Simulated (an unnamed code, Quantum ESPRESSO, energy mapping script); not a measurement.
**NaFeO2: J from the energies of magnetic orders**

How strongly do the moments of NaFeO2 couple under PBE+U (5.4 eV), QE, GBRV? The plan is to run several orders and fit a Heisenberg model.

Method: PBE with U = 5.4 eV on Fe d, ortho-atomic projectors, cutoff 340 eV; plane waves, U on orthogonalised atomic orbitals unless named otherwise, collinear spin, no spin–orbit coupling, in Quantum ESPRESSO 7.5.

The database entry behind the starting cell differs from later determinations by our own check (an axis about 1.0 % short against later determinations), so it need not match the best structure at ambient conditions.

**1. Set-up**

The structure is trigonal, space group R-3m (No. 166). Conventional cell: a = 3.019 Å, b = 3.019 Å, c = 15.934 Å, α = 90.00°, β = 90.00°, γ = 120.00°. Nearest to Na lie 6 O at 2.49 Å. Nearest to Fe lie 6 O at 1.95 Å. Nearest to O lie 3 Fe at 1.95 Å and 3 Na at 2.49 Å. Farther neighbours and most contacts between anions are not listed.

The U corrects the self-interaction that lets semilocal functionals spread d and f electrons too far. Its value here is typed, not computed. These runs use Quantum ESPRESSO. Settings are also changed on purpose: cutoff 340 eV.

**2. Parallel start in cell A (8 atoms)**

The parallel order is the zero of energy for this cell and mesh.

The potential files are GBRV's for PBE; pw.x takes the functional from them. The tables below number the atoms in the order of the source structure, while pw.in lists the atoms with a U first.

The input, pw.in:

```
&control
  calculation = 'scf'
  prefix = 'pw'
  outdir = './tmp/'
  pseudo_dir = './pseudo/'
  verbosity = 'low'
/
&system
  ibrav = 0
  nat = 8
  ntyp = 3
  ecutwfc = 24.9895
  ecutrho = 199.916
  nbnd = 55
  occupations = 'smearing'
  smearing = 'fd'
  degauss = 0.00367493
  nspin = 2
  starting_magnetization(1) = 0.2500
/
&electrons
  conv_thr = 2.0e-08
  electron_maxstep = 120
  mixing_beta = 0.3
  mixing_mode = 'plain'
/
ATOMIC_SPECIES
  Fe 55.8450 Fe.upf
  Na 22.9898 Na.upf
  O 15.9990 O.upf
CELL_PARAMETERS angstrom
  -1.50936887 2.61430357 0.00000000
  -4.52810662 -2.61430357 0.00000000
  1.50936887 0.87143452 5.31135646
ATOMIC_POSITIONS crystal
  Fe 0.50000000 0.00000000 0.50000000
  Fe 0.00000000 0.50000000 0.50000000
  Na 0.50000000 0.50000000 0.00000000
  Na 0.00000000 0.00000000 0.00000000
  O 0.50000000 0.27800000 0.33400000
  O 0.00000000 0.77800000 0.33400000
  O 0.50000000 0.72200000 0.66600000
  O 0.00000000 0.22200000 0.66600000
K_POINTS automatic
  7 4 4 0 0 0
HUBBARD {ortho-atomic}
U Fe-3d 5.4
```

Launch:

```bash
$ OMP_NUM_THREADS=1 mpirun -n 4 pw.x -nk 4 -in pw.in > pw.out
```

The program printed:

```text
Program PWSCF v.7.5 starts
[...]
unit-cell volume          =     565.7355 (a.u.)^3
     number of atoms/cell      =            8
[...]
number of electrons       =        74.00
     number of Kohn-Sham states=           55
     kinetic-energy cutoff     =      24.9895  Ry
     charge density cutoff     =     199.9160  Ry
     scf convergence threshold =      2.0E-08
[...]
Exchange-correlation= SLA  PW   PBE  PBE
[...]
Hubbard projectors: ortho-atomic
     Hubbard parameters of DFT+U (Dudarev formulation) in eV:
[...]
atomic species   magnetization
[...]
4 Sym. Ops., with inversion, found
[...]
number of k points=    40  Fermi-Dirac smearing, width (Ry)=  0.0037
[...]
Number of occupied Hubbard levels =   10.0000
     Atomic wfc used for Hubbard projectors are orthogonalized
[...]
iteration #  1     ecut=    24.99 Ry     beta= 0.30
[...]
Number of occupied Hubbard levels =   10.6262
     total energy              =    -819.37541799 Ry
     estimated scf accuracy    <       2.34902742 Ry
     total magnetization       =    10.00 Bohr mag/cell
     absolute magnetization    =    10.00 Bohr mag/cell
     iteration #  2     ecut=    24.99 Ry     beta= 0.30
[...]
total energy              =    -819.70663863 Ry
     estimated scf accuracy    <       0.25454349 Ry
     total magnetization       =    10.00 Bohr mag/cell
     absolute magnetization    =    10.00 Bohr mag/cell
     iteration #  3     ecut=    24.99 Ry     beta= 0.30
[...]
total energy              =    -819.72161908 Ry
     estimated scf accuracy    <       0.07309566 Ry
     total magnetization       =    10.00 Bohr mag/cell
     absolute magnetization    =    10.00 Bohr mag/cell
     iteration #  4     ecut=    24.99 Ry     beta= 0.30
[...]
total energy              =    -819.73237274 Ry
     estimated scf accuracy    <       0.01573491 Ry
     total magnetization       =    10.00 Bohr mag/cell
     absolute magnetization    =    10.00 Bohr mag/cell
     iteration #  5     ecut=    24.99 Ry     beta= 0.30
[...]
total energy              =    -819.73402330 Ry
     estimated scf accuracy    <       0.00166312 Ry
     total magnetization       =    10.00 Bohr mag/cell
     absolute magnetization    =    10.00 Bohr mag/cell
     iteration #  6     ecut=    24.99 Ry     beta= 0.30
[...]
total energy              =    -819.73448596 Ry
     estimated scf accuracy    <       0.00051971 Ry
     total magnetization       =    10.00 Bohr mag/cell
     absolute magnetization    =    10.00 Bohr mag/cell
     iteration #  7     ecut=    24.99 Ry     beta= 0.30
[...]
total energy              =    -819.73463453 Ry
     estimated scf accuracy    <       0.00006968 Ry
     total magnetization       =    10.00 Bohr mag/cell
     absolute magnetization    =    10.00 Bohr mag/cell
     iteration #  8     ecut=    24.99 Ry     beta= 0.30
[...]
total energy              =    -819.73470742 Ry
     estimated scf accuracy    <       0.00000615 Ry
     total magnetization       =    10.00 Bohr mag/cell
     absolute magnetization    =    10.00 Bohr mag/cell
     iteration #  9     ecut=    24.99 Ry     beta= 0.30
[...]
total energy              =    -819.73473392 Ry
     estimated scf accuracy    <       0.00000153 Ry
     total magnetization       =    10.00 Bohr mag/cell
     absolute magnetization    =    10.00 Bohr mag/cell
     iteration # 10     ecut=    24.99 Ry     beta= 0.30
[...]
total energy              =    -819.73474830 Ry
     estimated scf accuracy    <       0.00000007 Ry
     total magnetization       =    10.00 Bohr mag/cell
     absolute magnetization    =    10.00 Bohr mag/cell
     iteration # 11     ecut=    24.99 Ry     beta= 0.30
[...]
Magnetic moment per site  (integrated on atomic sphere of radius R)
     atom   1 (R=0.267)  charge= 12.9657  magn=  3.9703
     atom   2 (R=0.267)  charge= 12.9644  magn=  3.9693
     atom   3 (R=0.340)  charge=  8.0475  magn=  0.0084
     atom   4 (R=0.340)  charge=  8.0473  magn=  0.0084
     atom   5 (R=0.267)  charge=  5.4775  magn=  0.2882
     atom   6 (R=0.267)  charge=  5.4766  magn=  0.2881
     atom   7 (R=0.267)  charge=  5.4775  magn=  0.2882
     atom   8 (R=0.267)  charge=  5.4766  magn=  0.2881
     End of self-consistent calculation
     =================== HUBBARD OCCUPATIONS ===================
     ------------------------ ATOM    1 ------------------------
     Tr[ns(  1)] (up, down, total) =   4.98466  0.72748  5.71215
     Atomic magnetic moment for atom   1 =   4.25718
     SPIN  1
     eigenvalues:
       0.996  0.996  0.996  0.998  0.998
     eigenvectors (columns):
      -1.000 -0.004  0.000  0.000  0.000
       0.002 -0.506  0.293 -0.703 -0.406
       0.001 -0.292 -0.507 -0.406  0.702
[...]
-0.000 -0.000  0.177 -0.100  0.000
      -0.000  0.000 -0.100  0.152  0.000
      -0.000 -0.100  0.000  0.000  0.152
     Number of occupied Hubbard levels =   11.4243
 ------ SPIN UP ------------
          k = 0.0000 0.0000 0.0000 (  1193 PWs)   bands (ev):
   -82.4427 -82.4303 -48.3974 -48.3318 -48.1751 -48.1729 -48.1727 -48.1639
   -41.9429 -41.9113 -13.8850 -13.7875 -13.7448 -13.7080 -13.7078 -13.6709
   -10.0306  -8.6521  -8.4335  -7.7648   0.5064   0.6222   0.6223   0.7836
     1.2074   1.9574   2.0791   2.0793   2.5735   3.1121   4.3580   4.8567
     5.9974   6.0144   7.2135   7.4992   7.7439   7.7440   8.8210   9.4725
     9.4725   9.5365  12.2548  15.7997  16.7336  17.4866  18.7240  19.2945
    21.0893  23.1940  23.4400  25.0468  25.0806  25.0807  25.7025
          k = 0.0000 0.0000 0.1421 (  1192 PWs)   bands (ev):
   -82.4388 -82.4337 -48.3721 -48.3374 -48.1755 -48.1755 -48.1752 -48.1730
   -41.9382 -41.9153 -13.8906 -13.7503 -13.7449 -13.7096 -13.7095 -13.7045
    -9.9726  -8.6421  -8.4499  -7.8287   0.4949   0.6195   0.6195   0.9173
     1.1834   1.9243   2.1151   2.1153   2.5967   3.0375   4.3946   4.9203
[...]
20.7997  23.0725  23.5899  24.9980  24.9980  25.4226  25.8948
          k =-0.0000 0.0000-0.2842 (  1192 PWs)   bands (ev):
[...]
20.4750  23.1417  24.4275  24.9273  24.9274  25.6367  26.0754
          k =-0.1250-0.0722 0.0474 (  1203 PWs)   bands (ev):
[...]
21.0035  22.3895  23.6913  24.1348  24.2566  25.4555  25.8668
          k =-0.1250-0.0722 0.1895 (  1195 PWs)   bands (ev):
[...]
20.8039  22.7648  23.6573  24.2147  24.3571  25.3880  26.0262
          k =-0.1250-0.0722-0.2368 (  1193 PWs)   bands (ev):
[...]
20.5773  23.0878  23.4720  23.9501  24.7768  25.4814  26.1792
          k =-0.1250-0.0722-0.0947 (  1205 PWs)   bands (ev):
[...]
20.7869  22.5956  23.5581  23.5681  24.4290  25.5834  26.0014
          k = 0.2500 0.1443-0.0947 (  1206 PWs)   bands (ev):
[...]
21.5794  21.5794  22.4629  22.4629  25.6049  26.0129  26.0134
          k = 0.2500 0.1443 0.0474 (  1216 PWs)   bands (ev):
[...]
21.2560  21.4769  22.4967  23.1534  24.8792  25.5068  26.1297
          k = 0.2500 0.1443-0.3789 (  1214 PWs)   bands (ev):
[...]
21.3081  21.3082  23.5156  23.5156  24.0759  24.0759  26.4408
          k =-0.0714 0.1237 0.0000 (  1203 PWs)   bands (ev):
[...]
k =-0.0714 0.1237 0.1421 (  1200 PWs)   bands (ev):
[...]
[... cut ...]
[...]
k = 0.1786 0.2681-0.0947 (  1212 PWs)   bands (ev):
[...]
k = 0.1786 0.2681 0.0474 (  1204 PWs)   bands (ev):
[...]
k = 0.1786 0.2681-0.3789 (  1202 PWs)   bands (ev):
[...]
k =-0.1429 0.2474 0.0000 (  1203 PWs)   bands (ev):
[...]
k =-0.1429 0.2474 0.1421 (  1193 PWs)   bands (ev):
[...]
k =-0.1429 0.2474-0.2842 (  1190 PWs)   bands (ev):
[...]
k =-0.2679 0.1753 0.0474 (  1194 PWs)   bands (ev):
[...]
k =-0.2679 0.1753 0.1895 (  1191 PWs)   bands (ev):
[...]
k =-0.2679 0.1753-0.2368 (  1203 PWs)   bands (ev):
[...]
k =-0.2679 0.1753-0.0947 (  1197 PWs)   bands (ev):
[...]
k = 0.1071 0.3918-0.0947 (  1192 PWs)   bands (ev):
[...]
k = 0.1071 0.3918 0.0474 (  1186 PWs)   bands (ev):
[...]
k = 0.1071 0.3918-0.3789 (  1200 PWs)   bands (ev):
[...]
k =-0.2143 0.3712 0.0000 (  1181 PWs)   bands (ev):
[...]
k =-0.2143 0.3712 0.1421 (  1188 PWs)   bands (ev):
[...]
k =-0.2143 0.3712-0.2842 (  1184 PWs)   bands (ev):
[...]
k =-0.3393 0.2990 0.0474 (  1184 PWs)   bands (ev):
[...]
k =-0.3393 0.2990 0.1895 (  1191 PWs)   bands (ev):
[...]
k =-0.3393 0.2990-0.2368 (  1185 PWs)   bands (ev):
[...]
21.6048  21.9106  23.2542  23.2756  24.2724  24.3590  25.6460
          k =-0.3393 0.2990-0.0947 (  1186 PWs)   bands (ev):
[...]
21.6456  21.9649  23.3334  23.4568  24.1665  24.5269  25.4335
          k = 0.0357 0.5155-0.0947 (  1182 PWs)   bands (ev):
[...]
21.6670  21.6670  24.0047  24.0049  24.9102  24.9103  25.9798
          k = 0.0357 0.5155 0.0474 (  1185 PWs)   bands (ev):
[...]
21.5788  21.5792  23.9320  23.9395  24.1572  24.4250  25.9529
          k = 0.0357 0.5155-0.3789 (  1182 PWs)   bands (ev):
[...]
-41.9089 -41.9089 -13.8750 -13.8750 -13.7453 -13.7453 -13.6832 -13.6832
    -7.9937  -7.9937  -7.6456  -7.6456   3.5768   3.5768   4.8382   4.8383
     6.0895   6.0895   6.5796   6.5796   6.9771   6.9772   7.8022   7.8022
    11.5105  11.5105  12.2679  12.2679  12.3308  12.3310  13.0853  13.0854
    13.6342  13.6342  15.9468  15.9470  18.1842  18.1842  20.4502  20.4502
    21.5167  21.5168  23.7186  23.7187  24.4872  24.4872  25.8646
     the Fermi energy is    10.5139 ev
!    total energy              =    -819.73476157 Ry
     estimated scf accuracy    <       0.00000001 Ry
     smearing contrib. (-TS)   =      -0.00000000 Ry
     internal energy E=F+TS    =    -819.73476157 Ry
     The total energy is F=E-TS. E is the sum of the following terms:
     one-electron contribution =    -523.14675009 Ry
     hartree contribution      =     294.95484758 Ry
     xc contribution           =    -116.87248448 Ry
     ewald contribution        =    -474.90424148 Ry
     Hubbard energy            =       0.23386691 Ry
     total magnetization       =    10.00 Bohr mag/cell
     absolute magnetization    =    10.00 Bohr mag/cell
     convergence has been achieved in  11 iterations
=------------------------------------------------------------------------------=
   JOB DONE.
=------------------------------------------------------------------------------=
```

Run time: 24 s. Hardware: 4 MPI ranks of Arm Neoverse V2, shared host; peak memory 0.44 GiB; 96 s of CPU time.

The run ends ferromagnetic.

**3. Run 2 (compensated +−; cell A, 8 atoms)**

This order reverses 4 of the 6 neighbours at 3.02 Å, 4 of the 6 neighbours at 5.23 Å and 4 of the 6 neighbours at 5.59 Å, counted for an average magnetic atom.

pw.in, as its differences from that of step 2:

```diff
@@ -10,6 +10,6 @@
   nat = 8
-  ntyp = 3
+  ntyp = 4
   ecutwfc = 24.9895
   ecutrho = 199.916
-  nbnd = 55
+  nbnd = 50
   occupations = 'smearing'
@@ -19,2 +19,3 @@
   starting_magnetization(1) = 0.2500
+  starting_magnetization(2) = -0.2500
 /
@@ -27,3 +28,4 @@
 ATOMIC_SPECIES
-  Fe 55.8450 Fe.upf
+  Fe1 55.8450 Fe.upf
+  Fe2 55.8450 Fe.upf
   Na 22.9898 Na.upf
@@ -35,4 +37,4 @@
 ATOMIC_POSITIONS crystal
-  Fe 0.50000000 0.00000000 0.50000000
-  Fe 0.00000000 0.50000000 0.50000000
+  Fe1 0.50000000 0.00000000 0.50000000
+  Fe2 0.00000000 0.50000000 0.50000000
   Na 0.50000000 0.50000000 0.00000000
@@ -46,2 +48,3 @@
 HUBBARD {ortho-atomic}
-U Fe-3d 5.4
+U Fe1-3d 5.4
+U Fe2-3d 5.4
```

The program printed:

```text
[banner, memory and clock lines left out]
Program PWSCF v.7.5 starts
[...]
unit-cell volume          =     565.7355 (a.u.)^3
     number of atoms/cell      =            8
[...]
number of electrons       =        74.00
     number of Kohn-Sham states=           50
     kinetic-energy cutoff     =      24.9895  Ry
     charge density cutoff     =     199.9160  Ry
     scf convergence threshold =      2.0E-08
[...]
Exchange-correlation= SLA  PW   PBE  PBE
[...]
Hubbard projectors: ortho-atomic
     Hubbard parameters of DFT+U (Dudarev formulation) in eV:
[...]
atomic species   magnetization
[...]
4 Sym. Ops., with inversion, found
[...]
number of k points=    40  Fermi-Dirac smearing, width (Ry)=  0.0037
[...]
Number of occupied Hubbard levels =   10.0000
     Atomic wfc used for Hubbard projectors are orthogonalized
[...]
iteration #  1     ecut=    24.99 Ry     beta= 0.30
[...]
Number of occupied Hubbard levels =   10.6526
     total energy              =    -819.38011253 Ry
     estimated scf accuracy    <       2.33633696 Ry
     total magnetization       =     0.00 Bohr mag/cell
     absolute magnetization    =     9.43 Bohr mag/cell
     iteration #  2     ecut=    24.99 Ry     beta= 0.30
[...]
total energy              =    -819.71423868 Ry
     estimated scf accuracy    <       0.27892392 Ry
     total magnetization       =     0.00 Bohr mag/cell
     absolute magnetization    =     8.71 Bohr mag/cell
     iteration #  3     ecut=    24.99 Ry     beta= 0.30
[...]
total energy              =    -819.73075719 Ry
     estimated scf accuracy    <       0.07559686 Ry
     total magnetization       =     0.00 Bohr mag/cell
     absolute magnetization    =     8.99 Bohr mag/cell
[...]
total energy              =    -819.74412065 Ry
[...]
iteration # 10     ecut=    24.99 Ry     beta= 0.30
[...]
total energy              =    -819.74413487 Ry
     estimated scf accuracy    <       0.00000008 Ry
     total magnetization       =    -0.00 Bohr mag/cell
     absolute magnetization    =     9.04 Bohr mag/cell
     iteration # 11     ecut=    24.99 Ry     beta= 0.30
[...]
Magnetic moment per site  (integrated on atomic sphere of radius R)
     atom   1 (R=0.267)  charge= 12.9725  magn=  3.9324
     atom   2 (R=0.267)  charge= 12.9711  magn= -3.9314
     atom   3 (R=0.340)  charge=  8.0473  magn=  0.0092
[...]
-9.7744  -8.2244  -8.2019  -7.5247   0.9945   1.1367   1.4448   1.8195
[...]
21.2823  23.5681
          k = 0.0000 0.0000 0.1421 (  1192 PWs)   bands (ev):
[...]
21.1607  23.5100
          k =-0.0000 0.0000-0.2842 (  1192 PWs)   bands (ev):
[...]
21.0755  23.5419
          k =-0.1250-0.0722 0.0474 (  1203 PWs)   bands (ev):
[...]
k =-0.1250-0.0722 0.1895 (  1195 PWs)   bands (ev):
[...]
k =-0.1250-0.0722-0.2368 (  1193 PWs)   bands (ev):
[...]
k =-0.1250-0.0722-0.0947 (  1205 PWs)   bands (ev):
[...]
k = 0.2500 0.1443-0.0947 (  1206 PWs)   bands (ev):
[...]
k = 0.2500 0.1443 0.0474 (  1216 PWs)   bands (ev):
[...]
k = 0.2500 0.1443-0.3789 (  1214 PWs)   bands (ev):
[...]
k =-0.0714 0.1237 0.0000 (  1203 PWs)   bands (ev):
[...]
k =-0.0714 0.1237 0.1421 (  1200 PWs)   bands (ev):
[...]
[... cut ...]
[...]
k =-0.1964 0.0515-0.2368 (  1189 PWs)   bands (ev):
[...]
k =-0.1964 0.0515-0.0947 (  1202 PWs)   bands (ev):
[...]
k = 0.1786 0.2681-0.0947 (  1212 PWs)   bands (ev):
[...]
k = 0.1786 0.2681 0.0474 (  1204 PWs)   bands (ev):
[...]
k =-0.1429 0.2474 0.0000 (  1203 PWs)   bands (ev):
[...]
k = 0.1071 0.3918 0.0474 (  1186 PWs)   bands (ev):
[...]
k =-0.3393 0.2990 0.0474 (  1184 PWs)   bands (ev):
[...]
k =-0.3393 0.2990 0.1895 (  1191 PWs)   bands (ev):
[...]
k =-0.3393 0.2990-0.2368 (  1185 PWs)   bands (ev):
[...]
k =-0.3393 0.2990-0.0947 (  1186 PWs)   bands (ev):
[...]
k = 0.0357 0.5155-0.0947 (  1182 PWs)   bands (ev):
[...]
k = 0.0357 0.5155 0.0474 (  1185 PWs)   bands (ev):
[...]
21.0810  21.3192
          k = 0.0357 0.5155-0.3789 (  1182 PWs)   bands (ev):
[...]
7.1314   7.4476   7.5796   8.5663   9.2249  11.8475  12.1673  12.4365
    13.0669  13.4020  15.7384  15.8007  17.8628  18.0915  19.6251  20.1477
    21.2442  21.2997
     the Fermi energy is    10.6009 ev
!    total energy              =    -819.74414798 Ry
     estimated scf accuracy    <       0.00000001 Ry
     smearing contrib. (-TS)   =      -0.00000000 Ry
     internal energy E=F+TS    =    -819.74414798 Ry
     The total energy is F=E-TS. E is the sum of the following terms:
     one-electron contribution =    -523.28046788 Ry
     hartree contribution      =     295.03343845 Ry
     xc contribution           =    -116.83821241 Ry
     ewald contribution        =    -474.90424148 Ry
     Hubbard energy            =       0.24533534 Ry
     total magnetization       =     0.00 Bohr mag/cell
     absolute magnetization    =     9.04 Bohr mag/cell
     convergence has been achieved in  11 iterations
```

Elapsed: 23 s, on 4 MPI ranks; peak memory 0.44 GiB.

The run ends antiferromagnetic, 63.85 meV a magnetic atom below the parallel order of its cell.

**4. Run 3 (parallel; cell B, 12 atoms)**

A new cell needs its own zero of energy.

The input, pw.in:

```
&control
  calculation = 'scf'
  prefix = 'pw'
  outdir = './tmp/'
  pseudo_dir = './pseudo/'
  verbosity = 'low'
/
&system
  ibrav = 0
  nat = 12
  ntyp = 3
  ecutwfc = 24.9895
  ecutrho = 199.916
  nbnd = 80
  occupations = 'smearing'
  smearing = 'fd'
  degauss = 0.00367493
  nspin = 2
  starting_magnetization(1) = 0.2500
/
&electrons
  conv_thr = 3.0e-08
  electron_maxstep = 120
  mixing_beta = 0.3
  mixing_mode = 'plain'
/
ATOMIC_SPECIES
  Fe 55.8450 Fe.upf
  Na 22.9898 Na.upf
  O 15.9990 O.upf
CELL_PARAMETERS angstrom
  -4.52810662 -2.61430357 0.00000000
  -4.52810662 2.61430357 0.00000000
  -1.50936887 -0.87143452 -5.31135646
ATOMIC_POSITIONS crystal
  Fe 0.16666667 0.66666667 0.50000000
  Fe 0.83333333 0.33333333 0.50000000
  Fe 0.50000000 0.00000000 0.50000000
  Na 0.66666667 0.66666667 0.00000000
  Na 0.33333333 0.33333333 0.00000000
  Na 0.00000000 0.00000000 0.00000000
  O 0.44466667 0.66666667 0.66600000
  O 0.11133333 0.33333333 0.66600000
  O 0.77800000 0.00000000 0.66600000
  O 0.88866667 0.66666667 0.33400000
  O 0.55533333 0.33333333 0.33400000
  O 0.22200000 0.00000000 0.33400000
K_POINTS automatic
  5 5 4 0 0 0
HUBBARD {ortho-atomic}
U Fe-3d 5.4
```

The program printed:

```text
[banner, memory and clock lines left out]
Program PWSCF v.7.5 starts
[...]
unit-cell volume          =     848.6033 (a.u.)^3
     number of atoms/cell      =           12
[...]
number of electrons       =       111.00
     number of Kohn-Sham states=           80
     kinetic-energy cutoff     =      24.9895  Ry
     charge density cutoff     =     199.9160  Ry
[...]
The total energy is F=E-TS. E is the sum of the following terms:
     one-electron contribution =    -784.71918581 Ry
     hartree contribution      =     442.43165801 Ry
     xc contribution           =    -175.30828470 Ry
     ewald contribution        =    -712.35636213 Ry
     Hubbard energy            =       0.35082009 Ry
     total magnetization       =    15.00 Bohr mag/cell
     absolute magnetization    =    15.00 Bohr mag/cell
     convergence has been achieved in  12 iterations
[key lines of the parts left out:]
!    total energy              =   -1229.60135454 Ry
the Fermi energy is    10.5138 ev
```

It took 61 s on 4 MPI ranks; peak memory 0.6 GiB; 4.1 min of CPU time.

The run ends ferromagnetic. For each magnetic atom its energy differs from the parallel run of the first cell by 3.57 meV, an error that one common reference would have brought in.

[end of part 1 of 2]

[Logs and program files are shortened in this print: banners, set-up blocks, solver, clock and traceback lines can be left out without a mark of their own.]

[Logs are printed without paths, hosts, clocks, repeated set-up lines and the standing remarks that a program may print on its own settings, such as how far it seeks lower states.]

[Hosts, paths, dates, database ids (printed as entryN), source tags and the programs' standing remarks are cut or masked in the printed files.]

[Where a cell is said to come from a database of computed structures, the database is the Materials Project.]
